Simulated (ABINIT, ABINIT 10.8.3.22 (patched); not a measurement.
**LiBH4 (F-43m): RPA correlation energy against the basis**

How does the RPA correlation energy of LiBH4 (F-43m) approach its basis limit?

Calculated with ABINIT 10.8.3.22 (patched build); PBEsol and many-body steps on it, plane waves.

### 1. The starting structure

Symmetry: F-43m, No. 216, cubic system. Conventional cell: a = 5.711 Å, b = 5.711 Å, c = 5.711 Å, α = 90.00°, β = 90.00°, γ = 90.00°. Nearest to Li lie 12 H at 2.37 Å. Nearest to B lie 4 H at 1.22 Å. Nearest to H lie 1 B at 1.22 Å. Farther neighbours are not listed.

The cell and positions are those that the Materials Project relaxed with its own functionals (PBE, PBE+U or r2SCAN), kept fixed.

### 2. Empty states on the mesh, 4×4×4 mesh, 286 bands

This step: ABINIT 10.8.3.22 (patched build); DFT, PBEsol, plane waves, norm-conserving pseudopotentials.

The sums over transitions need many empty states on a uniform mesh; this step solves for them.

run.abi reads:

```
acell 3*1.0 Angstrom
rprim 
  0.000000000000 2.855319000000 2.855319000000
  2.855319000000 0.000000000000 2.855319000000
  2.855319000000 2.855319000000 -0.000000000000
ntypat 3
znucl 3 5 1
natom 6
typat 1 2 3 3 3 3
xred 
  0.000000000000 0.000000000000 0.000000000000
  0.500000000000 0.500000000000 0.500000000000
  0.376786667500 0.376786667500 0.376786667500
  0.869639997500 0.376786667500 0.376786667500
  0.376786667500 0.376786667500 0.869639997500
  0.376786667500 0.869639997500 0.376786667500
pp_dirpath "pseudos"
pseudos "Li.upf, B.upf, H.upf"
ecut 34
ngkpt 4 4 4
nshiftk 1
shiftk 0 0 0
kptopt 1
chksymbreak 0
iscf -2
irdden 1
istwfk *1
nband 286
nbdbuf 26
tolwfr 1e-09
nstep 60
prtvol 0
indata_prefix "in"
outdata_prefix "out"
tmpdata_prefix "tmp"
```

Command:

```
$ abinit run.abi > log
```

Numbers of over 12 decimals in the logs are rounded to 6 here.

Output:

```text
.Version 10.8.3.22 of ABINIT. v10.8.2 released Aug 2026.

 Symmetries : space group F-4 3 m (#216); Bravais cF (face-center cubic)
[... echo of the input left out ...]
== DATASET  1 ==================================================================
-   mpi_nproc: 1, omp_nthreads: -1 (-1 if OMP is not activated)

--- !DatasetInfo
iteration_state: {dtset: 1, }
dimensions: {natom: 6, nkpt: 8, mband: 286, nsppol: 1, nspinor: 1, nspden: 1, mpw: 2996, }
cutoff_energies: {ecut:  34.0, pawecutdg:  -1.0, }
electrons: {nelect:   1.00000000E+01, charge:   0.00000000E+00, occopt:   1.00000000E+00, tsmear:   1.00000000E-02, }

 Real(R)+Recip(G) space primitive vectors, cartesian coordinates (Bohr,Bohr^-1):
 R(1)=  0.0000000  5.3957709  5.3957709  G(1)= -0.0926652  0.0926652  0.0926652
 R(2)=  5.3957709  0.0000000  5.3957709  G(2)=  0.0926652 -0.0926652  0.0926652
 R(3)=  5.3957709  5.3957709  0.0000000  G(3)=  0.0926652  0.0926652 -0.0926652
 Unit cell volume ucvol=  3.1418866E+02 bohr^3
 Angles (23,13,12)=  6.00000000E+01  6.00000000E+01  6.00000000E+01 degrees

 getcut: wavevector=  0.0000  0.0000  0.0000  ngfft=  45  45  45
         ecut(hartree)=     34.000   => boxcut(ratio)=   2.19674

--- Pseudopotential description ------------------------------------------------
- Li Generated using ONCVPSP code by D. R. Hamann
-  3.00000   3.00000  180301                  znucl, zion, pspdat
12 -116133 1 -1 1944                          pspcod,pspxc,lmax,lloc,mmax
     nproj     2     2
  pspatm : epsatm=    2.60875052
         --- l  ekb(1:nproj) -->
             0   -4.855856   -1.482423
             1   -2.171544   -0.427615
 pspatm: atomic psp has been read  and splines computed

- B Generated using ONCVPSP code by D. R. Hamann
-  5.00000   3.00000  180301                  znucl, zion, pspdat
12 -116133 1 -1 1534                          pspcod,pspxc,lmax,lloc,mmax
     nproj     2     2
  pspatm : epsatm=    3.20154509
         --- l  ekb(1:nproj) -->
             0    8.466603    1.247630
[...]
pspatm: atomic psp has been read  and splines computed

- H Generated using ONCVPSP code by D. R. Hamann
-  1.00000   1.00000  180301                  znucl, zion, pspdat
12 -116133 1 -1 1180                          pspcod,pspxc,lmax,lloc,mmax
     nproj     2     1
  pspatm : epsatm=    0.35585368
         --- l  ekb(1:nproj) -->
[...]
1   -0.494138
 pspatm: atomic psp has been read  and splines computed

--------------------------------------------------------------------------------

================================================================================
 prteigrs : about to open file out_EIG
 Non-SCF case, kpt    1 (  0.00000  0.00000  0.00000), residuals and eigenvalues=
  1.23E-10  1.95E-10  1.98E-11  6.75E-11  3.84E-10  1.58E-10  6.07E-11  5.75E-11
  7.49E-10  2.72E-10  4.55E-11  1.10E-10  3.28E-10  1.34E-10  5.43E-10  2.93E-10
  7.10E-11  4.21E-11  6.26E-10  9.01E-11  2.19E-10  5.73E-10  2.22E-11  1.92E-10
[...]
4.35E-07  3.38E-06  3.04E-07  1.05E-04  1.96E-04  5.64E-03
 -1.6750E+00 -3.5746E-01 -7.0892E-02 -7.0892E-02 -7.0892E-02  1.9439E-01
  2.5260E-01  2.5260E-01  2.5260E-01  3.2405E-01  3.8658E-01  3.8658E-01
[...]
6.4891E+00  6.5773E+00  6.5773E+00  6.5819E+00  6.5819E+00  6.5819E+00
  6.5896E+00  6.7424E+00  6.7425E+00  6.7454E+00
 prteigrs : prtvol=0 or 1, do not print more k-points.

--- !ResultsGS
iteration_state: {dtset: 1, }
comment   : Summary of ground state results
lattice_vectors:
- [  0.0000000,   5.3957709,   5.3957709, ]
- [  5.3957709,   0.0000000,   5.3957709, ]
- [  5.3957709,   5.3957709,  -0.0000000, ]
lattice_lengths: [   7.63077,    7.63077,    7.63077, ]
lattice_angles: [ 60.000,  60.000,  60.000, ] # degrees, (23, 13, 12)
lattice_volume:   3.1418866E+02
convergence: {deltae:  0.000E+00, res2:  0.000E+00, residm:  9.970E-10, diffor:  0.000E+00, }
etotal    :  -1.24486064E+01
entropy   :   0.00000000E+00
fermie    :  -7.08920318E-02
cartesian_stress_tensor: null
pressure_GPa: null
xred      :
- [  0.0000E+00,   0.0000E+00,   0.0000E+00, Li]
- [  5.0000E-01,   5.0000E-01,   5.0000E-01,  B]
- [  3.7679E-01,   3.7679E-01,   3.7679E-01,  H]
- [  8.6964E-01,   3.7679E-01,   3.7679E-01,  H]
- [  3.7679E-01,   3.7679E-01,   8.6964E-01,  H]
- [  3.7679E-01,   8.6964E-01,   3.7679E-01,  H]
cartesian_forces: null
force_length_stats: {min: null, max: null, mean: null, }

 Integrated electronic density in atomic spheres:
 ------------------------------------------------
 Atom  Sphere_radius  Integrated_density
[...]
================================================================================

 ----iterations are completed or convergence reached----

 Mean square residual over all n,k,spin=   34.745E-11; max=  99.703E-11
 reduced coordinates (array xred) for    6 atoms
[...]
0.376786667500      0.376786667500      0.869639997500
       0.376786667500      0.869639997500      0.376786667500

 cartesian coordinates (angstrom) at end:
    1      0.000000     0.000000     0.000000
    2      2.855319     2.855319     2.855319
    3      2.151692     2.151692     2.151692
    4      2.151692     3.558946     3.558946
    5      3.558946     3.558946     2.151692
    6      3.558946     2.151692     3.558946
 length scales=  1.889726125908  1.889726125908  1.889726125908 bohr
              =  1.000000000000  1.000000000000  1.000000000000 angstroms
 prteigrs : about to open file out_EIG
 Eigenvalues (hartree) for nkpt=   8  k points:
 kpt#   1, nband=286, wtk=  0.01563, kpt=  0.0000  0.0000  0.0000 (reduced coord)
[...]
6.39521    6.43258    6.43258    6.43258    6.46724    6.46724    6.46724    6.46952
   6.46952    6.46952    6.48909    6.48909    6.48909    6.57728    6.57728    6.58187
   6.58187    6.58187    6.58957    6.74241    6.74253    6.74537
 prteigrs : prtvol=0 or 1, do not print more k-points.

== END DATASET(S) ==============================================================
================================================================================

 -outvars: echo values of variables after computation  --------
            nband         286
             nkpt           8
          spgroup         216
 [... the other variables as echoed above ...]

 Calculation completed.
```

It took 6 min on 1 MPI rank of Arm Neoverse V1, shared host; peak memory 0.17 GiB.

This step gave:

| Item | Value |
| --- | --- |
| gap | 5.992 eV |
| k of the valence top | 0, 0, 0 |
| k of the conduction bottom | 0.5, 0, 0 |
| least direct gap | 6.297 eV |
| k points computed | 8 |
| lowest point of the top converged band, above the valence top | 172.8704 eV |

On this mesh the gap is 5.992 eV.

The density comes from a self-consistent run that is not shown.

### 3. RPA energy: 4×4×4 mesh, 46 bands, screening to 65.3 eV

The RPA dielectric matrix is built and inverted for each q.

This step: RPA screening on PBEsol, plane waves, norm-conserving pseudopotentials.

Changes to run.abi since step 2:

```diff
@@ -24,10 +24,15 @@
 chksymbreak 0
-iscf -2
-irdden 1
 istwfk *1
-nband 286
-nbdbuf 26
-tolwfr 1e-09
-nstep 60
-prtvol 0
+occopt 1
+irdwfk 1
+optdriver 3
+nband 46
+ecuteps 2.4
+inclvkb 2
+awtr 1
+symchi 1
+gwcalctyp 1
+nfreqre 0
+nfreqim 8
+gwrpacorr 1
 indata_prefix "in"
```

Command:

```
$ abinit run.abi > log
```

Output:

```text
.Version 10.8.3.22 of ABINIT. v10.8.2 released Aug 2026.

 Symmetries : space group F-4 3 m (#216); Bravais cF (face-center cubic)
[... echo of the input left out ...]
== DATASET  1 ==================================================================
-   mpi_nproc: 1, omp_nthreads: -1 (-1 if OMP is not activated)

--- !DatasetInfo
iteration_state: {dtset: 1, }
dimensions: {natom: 6, nkpt: 8, mband: 46, nsppol: 1, nspinor: 1, nspden: 1, mpw: 2996, }
cutoff_energies: {ecut:  34.0, pawecutdg:  -1.0, }
electrons: {nelect:   1.00000000E+01, charge:   0.00000000E+00, occopt:   1.00000000E+00, tsmear:   1.00000000E-02, }

 SCREENING: Calculation of the susceptibility and dielectric matrices

 Based on a program developped by R.W. Godby, V. Olevano, G. Onida, and L. Reining.
 Incorporated in ABINIT by V. Olevano, G.-M. Rignanese, and M. Torrent.
.Using double precision arithmetic ; gwpc =  8

[... cell and pseudopotentials left out ...]
--------------------------------------------------------------------------------

 ==== K-mesh for the wavefunctions ====
 Number of points in the irreducible wedge :     8
[... list of points left out ...]
 Together with 24 symmetry operations and time-reversal symmetry
 yields    64 points in the full Brillouin Zone.

 ==== Q-mesh for the screening function ====
 Number of points in the irreducible wedge :     8
[... list of points left out ...]
 Together with 24 symmetry operations and time-reversal symmetry
 yields    64 points in the full Brillouin Zone.

 setmesh: FFT mesh size selected  =    25x   25x   25
          total number of points  =        15625

 vcoul_init : cutoff-mode = AUXILIARY_FUNCTION
 q-points for optical limit:   1
     1)      0.000010    0.000020    0.000030

- screening: taking advantage of time-reversal symmetry
- Maximum band index for partially occupied states nbvw = 5
- Remaining bands to be divided among processors   nbcw = 41
- Number of bands treated by each node ~41

 Number of electrons calculated from density =   10.0000; Expected =   10.0000
 average of density, n =  0.031828
 r_s =    1.9575
 omega_plasma =   17.2092 [eV]

 calculating chi0 at frequencies [eV] :
  1    0.000000E+00    0.000000E+00
  2    0.000000E+00    1.343289E+03
  3    0.000000E+00    2.404413E+02
[...]
8    0.000000E+00    3.079585E+00
  9    0.000000E+00    5.512287E-01

--------------------------------------------------------------------------------
  q-point number  1        q = ( 0.000000, 0.000000, 0.000000) [r.l.u.]
--------------------------------------------------------------------------------
[... chi0 elements left out ...]
  [... further frequencies ...]

 For q-point:  0.000010 0.000020 0.000030
  dielectric constant =   2.9149
  dielectric constant without local fields =   3.2673

  Average fulfillment of the sum rule on Im[epsilon] for q-point    1 :     68.86  [%]
[... wings left out ...]
  q-point number  2        q = ( 0.250000, 0.000000, 0.000000) [r.l.u.]
--------------------------------------------------------------------------------
[... chi0 elements left out ...]
  [... further frequencies ...]

  Average fulfillment of the sum rule on Im[epsilon] for q-point    2 :     82.04  [%]

 [... 6 further q-points ...]
```

The job ended after 12 s (1 MPI rank; peak memory 0.17 GiB).

Numbers from this step:

| Quantity | Value |
| --- | --- |
| ε∞ with local fields, on this mesh, along the program's q direction | 2.915 |
| the same without local fields | 3.267 |
| plasma frequency | 17.21 eV |
| plane waves in the screening matrix | 59 |
| RPA correlation energy | -6.753 eV |

Local fields lower ε∞ by 11 %. On a Γ-centred mesh this coarse the value itself is usually too large, while a short band sum pulls it down.

### 4. RPA energy: 4×4×4 mesh, 95 bands, screening to 108.8 eV

Changes to run.abi since step 3:

```diff
@@ -28,4 +28,4 @@
 optdriver 3
-nband 46
-ecuteps 2.4
+nband 95
+ecuteps 4
 inclvkb 2
```

Command:

```
$ abinit run.abi > log
```

Output:

```text
.Version 10.8.3.22 of ABINIT. v10.8.2 released Aug 2026.

 Symmetries : space group F-4 3 m (#216); Bravais cF (face-center cubic)
[... echo of the input left out ...]
== DATASET  1 ==================================================================
-   mpi_nproc: 1, omp_nthreads: -1 (-1 if OMP is not activated)

--- !DatasetInfo
iteration_state: {dtset: 1, }
dimensions: {natom: 6, nkpt: 8, mband: 95, nsppol: 1, nspinor: 1, nspden: 1, mpw: 2996, }
cutoff_energies: {ecut:  34.0, pawecutdg:  -1.0, }
electrons: {nelect:   1.00000000E+01, charge:   0.00000000E+00, occopt:   1.00000000E+00, tsmear:   1.00000000E-02, }

 SCREENING: Calculation of the susceptibility and dielectric matrices

 Based on a program developped by R.W. Godby, V. Olevano, G. Onida, and L. Reining.
 Incorporated in ABINIT by V. Olevano, G.-M. Rignanese, and M. Torrent.
.Using double precision arithmetic ; gwpc =  8

[... cell and pseudopotentials left out ...]
--------------------------------------------------------------------------------

 ==== K-mesh for the wavefunctions ====
 Number of points in the irreducible wedge :     8
[...]
- Number of bands treated by each node ~90

 Number of electrons calculated from density =   10.0000; Expected =   10.0000
 average of density, n =  0.031828
 r_s =    1.9575
 omega_plasma =   17.2092 [eV]

 calculating chi0 at frequencies [eV] :
  1    0.000000E+00    0.000000E+00
  2    0.000000E+00    1.343289E+03
  3    0.000000E+00    2.404413E+02
[...]
8    0.000000E+00    3.079585E+00
  9    0.000000E+00    5.512287E-01

--------------------------------------------------------------------------------
  q-point number  1        q = ( 0.000000, 0.000000, 0.000000) [r.l.u.]
--------------------------------------------------------------------------------
[... chi0 elements left out ...]
  [... further frequencies ...]

 For q-point:  0.000010 0.000020 0.000030
  dielectric constant =   2.9046
  dielectric constant without local fields =   3.2698

  Average fulfillment of the sum rule on Im[epsilon] for q-point    1 :     85.19  [%]
[... wings left out ...]
  q-point number  2        q = ( 0.250000, 0.000000, 0.000000) [r.l.u.]
--------------------------------------------------------------------------------
[... chi0 elements left out ...]
  [... further frequencies ...]

  Average fulfillment of the sum rule on Im[epsilon] for q-point    2 :     91.49  [%]

 [... 6 further q-points ...]
```

Run time: 37 s. Hardware: 1 MPI rank; peak memory 0.33 GiB.

Numbers from this step:

| Quantity | Value |
| --- | --- |
| ε∞ with local fields, on this mesh, along the program's q direction | 2.905 |
| the same without local fields | 3.270 |
| plasma frequency | 17.21 eV |
| plane waves in the screening matrix | 113 |
| RPA correlation energy | -8.633 eV |

(Part 1 of 2 ends here.)

[Paths, hosts, dates, memory and timing lines, banners, echoed tables and standing remarks are left out of the program output.]

[Logs are printed without paths, hosts, clocks, repeated set-up lines and the standing remarks that a program may print on its own settings, such as how far it seeks lower states.]

[Runs of the session that timed out or met a known fault of the program may be left out.]

[Hosts, paths, dates, database ids (printed as entryN), source tags and the programs' standing remarks are cut or masked in the printed files.]

[G0W0 gaps are taken among the corrected bands and points alone; a level outside them can change the order at an edge.]

[Where the unnamed code stands beside ABINIT at settings called matched, ABINIT's density can come from a denser mesh and the files from another edition; pairs whose starting gaps differed by over 0.03 eV were left out, so agreement reads better than it is.]
